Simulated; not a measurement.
# Preparing CaF2 (Fm-3m) as a host crystal

Aim: the runs on the perfect crystal CaF2 (Fm-3m) that a defect calculation needs first.

Program: an electronic-structure code. Level of theory: plane-wave PAW DFT, PBEsol; relaxation of the host's cell and atoms; PAW set soft_1, in the first sound run; inputs show where later runs differ. Results are calculated unless marked as measured.

**Measured values to reproduce.**

For CaF2, fluorite (Bridgman-grown crystal machined into a cylinder, 15 K), “Microwave characterisation of CaF2 at cryogenic temperatures using a dielectric resonator technique” (2012, arxiv:1209.0110) gives, by TE011 dielectric resonator: static dielectric constant (real relative permittivity at 29.25 GHz, 15 K) 6.483 ± 0.026 [Microwave value at 29.25 GHz; abstract gives 6.484 at 15 K; uncertainty dominated by …].

## 1. The starting structure

It takes space group Fm-3m (No. 225, cubic). The conventional cell has a = 5.516 Å, b = 5.516 Å, c = 5.516 Å, α = 90.00°, β = 90.00°, γ = 90.00°. Nearest to Ca lie 8 F at 2.39 Å. Nearest to F lie 4 Ca at 2.39 Å. Farther neighbours and most contacts between anions are not listed.

## 2. Host cell relaxation

Lattice and positions are set free, within the symmetry that the program keeps.

The input, cell/input.yaml:

```yaml
crystal:
  lattice:
    - [0.0, 2.758026, 2.758026]
    - [2.758026, 0.0, 2.758026]
    - [2.758026, 2.758026, 0.0]
  atoms:
    - { symbol: Ca, position: [0.0, 0.0, 0.0] }
    - { symbol: F, position: [0.75, 0.75, 0.75] }
    - { symbol: F, position: [0.25, 0.25, 0.25] }
basis:
  ecutwfc: 420
  xc_grid: 2
hamiltonian:
  xc: pbesol
  pseudopotentials: { kind: paw, paw: { folder: soft_1 }, xc_functional: pbe }
kpoints:
  mp_grid: { grid: [9, 9, 9] }
scf:
  occupations: { method: fixed }
  max_iter: 100
relax:
  f_tol: 0.005
  max_steps: 60
  cell: {}
output:
  forces: true
  stress: true
checkpoint:
  write: "../cell.run"
  compress: false
  write_wavefunctions: false
  write_every: 100000
```

Launch:

```
> dft run input.yaml --threads 32 --pin off --max-ram 84787MiB --backend cpu --events-out ev --progress --plain --runs-dir out
```

Numbers of over 12 decimals in the logs are rounded to 6 here.

The log of the run:

```text
[... repeated set-up lines and file paths are left out, and long positions are rounded to six places ...]
Engine: dft, aarch64-unknown-linux-gnu
Pseudopotentials: kind: paw
Pseudopotential: Ca, paw, valence charge 10, recommended cutoff 420 eV (normal), soft_1/Ca.paw
Pseudopotential: F, paw, valence charge 7, recommended cutoff 420 eV (normal), soft_1/F.paw
Functional definition: PBEsol
  exchange = pbesol_x
  correlation = pbesol_c
Crystal: 3 atoms, lattice volume = 41.959 Å³
Basis set: ecut = 420 eV, 869 PW (Γ), exchange–correlation on 54×54×54 points (8 copies of the dense FFT grid, shifted against one another)
Bands: 16, of which v1, the nominal top of the filled ones, is band 12 counted from 1 (11 counted from 0)
Symmetry: 48 space group operations
Space group: Fm-3m (ITA 225), of the structure as read, at distance tolerance 3.5e-5 Å
k-points: 35 of 729
Non-local potential: Ca, projectors of the file, l = 0: 3, l = 1: 2, l = 2: 2
Non-local potential: F, projectors of the file, l = 0: 2, l = 1: 2, l = 2: 1
PAW form: soft (Blöchl's): semilocal exchange-correlation on the pseudo side does not see the compensation charge
PAW frozen core: Ca, regenerated for the run's functional, and the local potential with it (the file was generated under x = pbe(κ = 0.804, μ = 0.219515), c = pbe(β = 0.066725))
PAW frozen core: F, regenerated for the run's functional, and the local potential with it (the file was generated under x = pbe(κ = 0.804, μ = 0.219515), c = pbe(β = 0.066725))
PAW one-centre angular grid: Ca, 110 points (default); XC on 64 Gauss nodes
PAW one-centre angular grid: F, 110 points (default); XC on 64 Gauss nodes
Initial density: superposition of atomic densities (chi_scale 0.1, normalization cell, long waves kept (reshape's long-wave potential 0.00 eV rms))
Initial wavefunctions: pseudopotential atomic-orbital guess
Functional: x = pbesol(κ = 0.804, μ = 0.123457), c = pbesol(β = 0.046)
SCF iter   1: F=—  HF=-3404.191849 eV  |Δ(HF+E_count)|=         —  Δρ=1.74e-1  dr2=1.20e1  Hψ=2870
preconditioner: auto → none  [insulator: Δε(μ)=3.941 eV  Ē_g=15.489 eV  n_scr=14 (ndim 8)  ℏωp=26.9 eV  f_vac=0.000  ε∞_Penn≈4.0]
SCF iter   2: F=—  HF=-3402.169178 eV  |Δ(HF+E_count)|=    2.02e0  Δρ=1.30e-1  dr2=4.55e0  Hψ=1729
[...]
SCF iter   8: F=-3400.868688 eV  HF=-3400.868688 eV  |Δ(HF+E_count)|=   4.27e-8  Δρ=3.27e-6  dr2=4.52e-9  Hψ=1965
SCF 1 converged in 8 iterations: F = -3400.868688 eV  dr2 = 4.52e-9
  greatest PAW one-centre occupation: 0.995 electrons in one spin orbital (limit 2), on the Ca atom at site 0 (counted from 0), in its partial waves of l = 0
relax step   1: F+E_penalty+E_count = -3400.86868831 eV  Δ(F+E_penalty+E_count) = +0.000e0 eV  max|allowed force component| = 3.277e-18 eV/Å  Δτ_max = 0.0000 Å  P = -4.033 GPa  Ω = 41.959 Å³  (8 SCF iters, dr2 threshold 1.00e-7 eV, accepted)
[... the SCF cycles and remarks between the steps are left out from here to the last step ...]
relax step   2: F+E_penalty+E_count = -3400.89935071 eV  Δ(F+E_penalty+E_count) = -3.066e-2 eV  max|allowed force component| = 2.814e-17 eV/Å  Δτ_max = 0.0000 Å  P = -0.492 GPa  Ω = 40.128 Å³  energy of the carried Pulay correction = +4.046e-3 eV  (6 SCF iters, dr2 threshold 3.00e-7 eV, accepted)
relax step   3: F+E_penalty+E_count = -3400.90024405 eV  Δ(F+E_penalty+E_count) = -8.933e-4 eV  max|allowed force component| = 2.968e-17 eV/Å  Δτ_max = 0.0000 Å  P = +0.038 GPa  Ω = 39.886 Å³  energy of the carried Pulay correction = +4.595e-3 eV  (5 SCF iters, dr2 threshold 3.00e-7 eV, accepted)
relax step   4: F+E_penalty+E_count = -3400.89706833 eV  Δ(F+E_penalty+E_count) = +3.176e-3 eV  max|allowed force component| = 3.739e-17 eV/Å  Δτ_max = 0.0000 Å  P = -0.163 GPa  Ω = 39.886 Å³  stress off target by 1.63e-1 GPa  SCF on the basis re-selected at this cell (its energy is not comparable with the rows above)  (6 SCF iters)
relax step   5: F+E_penalty+E_count = -3400.89726998 eV  Δ(F+E_penalty+E_count) = -2.017e-4 eV  max|allowed force component| = 3.585e-17 eV/Å  Δτ_max = 0.0000 Å  P = +0.002 GPa  Ω = 39.812 Å³  energy of the carried Pulay correction = +1.643e-4 eV  (5 SCF iters, dr2 threshold 6.68e-8 eV, accepted)
iter 1 solved again at ethr=9.63e-7 eV; its pass at ethr=3.10e-3 eV (dr2=2.31e-4 eV) is discarded
SCF iter   1: F=—  HF=-3400.897256 eV  |Δ(HF+E_count)|=         —  Δρ=1.29e-5  dr2=1.69e-8  Hψ=4166
eigensolver tolerance schedule: the retry pair's looser diagonalisation over-reported the residual by 13705.24 of it (diagonalisation noise at an unbounded share of the residual, at the tolerance the schedule requests for it); [...]
[...]
SCF iter   2: F=—  HF=-3400.897141 eV  |Δ(HF+E_count)|=   1.14e-4  Δρ=7.00e-6  dr2=9.64e-9  Hψ=1199
SCF iter   3: F=—  HF=-3400.897141 eV  |Δ(HF+E_count)|=   1.12e-9  Δρ=3.94e-6  dr2=1.44e-9  Hψ=760
SCF iter   4: F=—  HF=-3400.897141 eV  |Δ(HF+E_count)|=   2.39e-9  Δρ=1.16e-6  dr2=2.91e-10  Hψ=980
SCF iter   5: F=-3400.897141 eV  HF=-3400.897141 eV  |Δ(HF+E_count)|=  5.78e-11  Δρ=3.27e-7  dr2=1.61e-11  Hψ=2666
SCF 6 converged in 5 iterations: F = -3400.897141 eV  dr2 = 1.61e-11
relax step   6: F+E_penalty+E_count = -3400.89714134 eV  Δ(F+E_penalty+E_count) = +1.286e-4 eV  max|allowed force component| = 3.816e-17 eV/Å  Δτ_max = 0.0000 Å  P = -0.003 GPa  Ω = 39.812 Å³  stress off target by 3.26e-3 GPa  SCF on the basis re-selected at this cell (its energy is not comparable with the rows above)  (5 SCF iters)
basis re-selected at this cell: Δ(F+E_penalty+E_count) = +1.286e-4 eV, ΔP = -0.006 GPa vs the last step (what re-selecting the basis moved, of the pressure what is left beyond the Pulay correction that the steps carried, after the strain that the cell walked [...]
SCF converged after 5 iterations
Free energy (F): -3400.897141 eV
Harris-Foulkes:  -3400.897141 eV  (|F-HF|=7.73e-12)
Internal energy: -3400.897141 eV  (E = F + TS)
E sigma→0 (E₀):  -3400.897141 eV
Fermi energy:    3.422050 eV
--- Per-component energies (eV) ---
  E_band       = -182.006069
  E_kinetic    = 650.890429
  E_local      = -1779.052816  (includes V_loc(G=0)·N_el)
  E_nonlocal   = 265.962998
  E_hartree    = 627.022913
  E_xc         = -280.100740
  E_vxc        = -356.167815  (∫ρ·V_xc dr)
  E_paw        = -1239.869293  (= ΣΔE_a)
  E_vpaw       = -217.686046  (= ΣTr[D̂ρ^β])
  E_aug_tail   = 0.001394  (compensation charges beyond the density's cutoff)
  E_ewald      = -1645.955706
  E_core_change = 0.203680  (= ΣΔE_core)
  E_smearing   = -0.000000  (= −TS)
  E_closure    = -0.000000  (closes the sum)
  Σ components = -3400.897141   (vs F -3400.897141, Δ=0.00e0)
--- Forces (eV/Å), atoms counted from 1 ---
  atom   1  Ca    -0.00000000     0.00000000     0.00000000
  atom   2  F      0.00000000    -0.00000000    -0.00000000
  atom   3  F      0.00000000     0.00000000     0.00000000
  max |Σ_I F_I| component: 6.94e-18 eV/Å
--- Stress (GPa, compression-positive) ---
       -0.003257       0.000000      -0.000000
        0.000000      -0.003257       0.000000
       -0.000000      -0.000000      -0.003257
  P = ⅓ Tr σ = -0.0033 GPa (-0.033 kbar)
--- Relaxed structure (4 steps of the walk, 4 accepted, 2 SCFs on fresh bases) ---
  F+E_penalty+E_count = -3400.89714134 eV   max|allowed force component| = 3.816e-17 eV/Å   (the final SCF, on the basis selected at the relaxed cell)
  cell:  # Å, volume = 39.8117 Å³
    - [0, 2.710151, 2.710151]
    - [2.710151, 0, 2.710151]
    - [2.710151, 2.710151, 0]
  atoms:
    - { symbol: Ca, position: [0, 0, 0] }
    - { symbol: F, position: [0.750000, 0.750000, 0.750000] }
    - { symbol: F, position: [0.250000, 0.250000, 0.250000] }
```

Elapsed: 1.4 s, on 32 threads of Arm Neoverse V2, shared host; peak memory 0.14 GiB.

Relaxation path:

| step | energy less that of the first step (eV) | largest force component (eV/Å) | pressure (GPa) | volume (Å³) |
| --- | --- | --- | --- | --- |
| 1 | 0.0000 | 0.0000 | -4.03 | 41.96 |
| 2 | -0.0307 | 0.0000 | -0.49 | 40.13 |
| 3 | -0.0316 | 0.0000 | 0.04 | 39.89 |
| 4 | -0.0284 | 0.0000 | -0.16 | 39.89 |
| 5 | -0.0286 | 0.0000 | 0.00 | 39.81 |
| 6* | -0.0285 | 0.0000 | 0.00 | 39.81 |

Relaxation steps marked * repeat the geometry before them on a plane-wave basis chosen anew for their cell, so energy and pressure can jump there. The log counts 2 steps on a newly chosen plane-wave basis, not all of them marked here; energy and pressure can jump at such steps.

The run keeps the 48 symmetry operations that it works with, so distortions that break them were not tested.

| conventional cell, symmetrised | before | after | change |
| --- | --- | --- | --- |
| a (Å) | 5.516 | 5.420 | -1.7 % |
| b (Å) | 5.516 | 5.420 | -1.7 % |
| c (Å) | 5.516 | 5.420 | -1.7 % |
| volume (Å³/atom) | 13.99 | 13.27 | -5.1 % |

The relaxed structure:

```
Ca F
1.0
     0.00000    2.71015    2.71015
     2.71015    0.00000    2.71015
     2.71015    2.71015    0.00000
Ca F
1 2
Direct
  0.00000 0.00000 0.00000
  0.75000 0.75000 0.75000
  0.25000 0.25000 0.25000
```

Numbers from this step:

| Item | Value |
| --- | --- |
| pressure | -0.003257 GPa |

The relaxation ends with a pressure of 0.00 GPa.

## 3. Dielectric tensors of the host

The response to a uniform electric field gives the electronic dielectric tensor.

This step: plane-wave PAW DFPT, PBEsol; dielectric tensors, Born charges and zone-centre modes of the host; PAW set soft_1.

The input, eps/input.yaml:

```yaml
crystal:
  lattice:
    - [0.0, 2.710151352, 2.710151352]
    - [2.710151352, 0.0, 2.710151352]
    - [2.710151352, 2.710151352, 0.0]
  atoms:
    - { symbol: Ca, position: [0.0, 0.0, 0.0] }
    - { symbol: F, position: [0.75, 0.75, 0.75] }
    - { symbol: F, position: [0.25, 0.25, 0.25] }
basis:
  ecutwfc: 420
hamiltonian:
  xc: pbesol
  pseudopotentials: { kind: paw, paw: { folder: soft_1 }, xc_functional: pbe }
kpoints:
  mp_grid: { grid: [8, 8, 8] }
scf:
  occupations: { method: fixed }
  max_iter: 100
phonons:
  method: dfpt
  dielectric: true
  rigid_motions: translations
```

The log of the run:

```text
[...]
Crystal: 3 atoms, lattice volume = 39.812 Å³
Basis set: ecut = 420 eV, 749 PW (Γ), exchange–correlation on 54×54×54 points (8 copies of the dense FFT grid, shifted against one another)
Bands: 16, of which v1, the nominal top of the filled ones, is band 12 counted from 1 (11 counted from 0)
Symmetry: 48 space group operations
k-points: 95 of 512 (irreducible under 4 space group operations, time reversal used)
[...]
SCF iter   1: F=—  HF=-3404.146145 eV  |Δ(HF+E_count)|=         —  Δρ=1.73e-1  dr2=1.13e1  Hψ=7767
[...]
SCF iter   9: F=-3400.897059 eV  HF=-3400.897059 eV  |Δ(HF+E_count)|=  5.32e-10  Δρ=9.27e-8  dr2=2.40e-12  Hψ=10432
SCF 1 converged in 9 iterations: F = -3400.897059 eV  dr2 = 2.40e-12
[...]
DFPT response loops at Γ: preconditioner auto → none (the input reference at scf.mixing.eps_inf says where Resta's filter doesn't serve); β = 0.50; Broyden in place of MSR1
SCF converged after 9 iterations
Free energy (F): -3400.897059 eV
[...]
Internal energy: -3400.897059 eV  (E = F + TS)
E sigma→0 (E₀):  -3400.897059 eV
Fermi energy:    3.440764 eV
[...]
--- Band table (eV; the first three rows and the last of 95) ---
[...]
[... further k-points left out ...]
--- Phonons (Γ-DFPT): 2 representative perturbations + reference, on 95 of 512 k-points (Σ response iterations 8) ---
  k mesh reduced under 4 symmetry operations, with k and −k counted as one. Each operation leaves every solved perturbation unchanged. A smaller set is not considered because the run solves the response to a homogeneous field
  ASR residual: 6.205e-5 → 0.000e0 eV/Å²; symmetrization residual: 3.771e-7 eV/Å²
  ASR residual per site (eV/Å²): 1.92e-5 6.20e-5 6.20e-5
  Γ frequencies (cm⁻¹): 0.00 0.00 0.00 249.06 249.06 249.06 318.70 318.70 318.70
  ε∞ (high-frequency dielectric tensor):
        2.323722    -0.000000    -0.000000
        0.000000     2.323722     0.000000
       -0.000000     0.000000     2.323722
  ε⁰ (static dielectric tensor: ions relaxed, cell fixed):
        8.084349     0.000000     0.000000
        0.000000     8.084349     0.000000
        0.000000     0.000000     8.084349
  ε⁰ − ε∞ (ionic part):
        5.760627     0.000000     0.000000
        0.000000     5.760627     0.000000
        0.000000     0.000000     5.760627
  softest optical mode at Γ: 249.06 cm⁻¹; the repairs (sum rule, projections) moved no ω² at Γ by more than (0.97 cm⁻¹)²
  Born effective charges Z* (e; rows j = field, columns β = displacement):
    site 0:
         2.37464   -0.00000   -0.00000
         0.00000    2.37464    0.00000
         0.00000   -0.00000    2.37464
    site 1:
        -1.18732   -0.00000    0.00000
        -0.00000   -1.18732   -0.00000
         0.00000    0.00000   -1.18732
    site 2:
        -1.18732    0.00000   -0.00000
        -0.00000   -1.18732   -0.00000
         0.00000    0.00000   -1.18732
  Z* charge neutrality: 5.043e-6 e pre-enforcement
  k-mesh period / interband length: 30.7 Å / 0.87 Å = 35.38 at k = (0.0000, 0.0000, 0.0000), direct gap 7.507 eV — 14 or more, which is no proof of convergence
  optical modes at Γ without the LO–TO term, one row a degenerate level:
      ω (cm⁻¹)  modes    IR ((D/Å)²/amu)
        249.06      3            20.0095
        318.70      3             0.0000
  optical modes at Γ + LO–TO along q̂ = [1.0000, 0.0000, 0.0000]:
      ω (cm⁻¹)  modes    IR ((D/Å)²/amu)
        249.06      2            13.3397
        318.70      3             0.0000
        464.54      1             6.6698
  optical modes at Γ + LO–TO along q̂ = [0.0000, 1.0000, 0.0000]:
      ω (cm⁻¹)  modes    IR ((D/Å)²/amu)
        249.06      2            13.3397
        318.70      3             0.0000
        464.54      1             6.6698
  optical modes at Γ + LO–TO along q̂ = [0.0000, 0.0000, 1.0000]:
      ω (cm⁻¹)  modes    IR ((D/Å)²/amu)
        249.06      2            13.3397
        318.70      3             0.0000
        464.54      1             6.6698
```

The job ended after 2.5 s (32 threads; peak memory 0.18 GiB; 40 s of CPU time).

Electronic dielectric tensor:

```
2.32 0.00 0.00
0.00 2.32 0.00
0.00 0.00 2.32
```

Static dielectric tensor:

```
8.08 0.00 0.00
0.00 8.08 0.00
0.00 0.00 8.08
```

The electronic dielectric tensor is isotropic, 2.32. The static dielectric tensor is isotropic, 8.08.

(Part 1 of 2 ends here.)

[Logs are printed without paths, hosts, clocks, repeated set-up lines and the standing remarks that a program may print on its own settings, such as how far it seeks lower states.]

[Hosts, paths, dates, database ids (printed as entryN), source tags and the programs' standing remarks are cut or masked in the printed files.]

[Runs of the host that timed out are not shown.]

[For some hosts the program warned that the k-mesh of the response run may be too coarse for force constants and the static dielectric constant; such warnings are not always shown.]
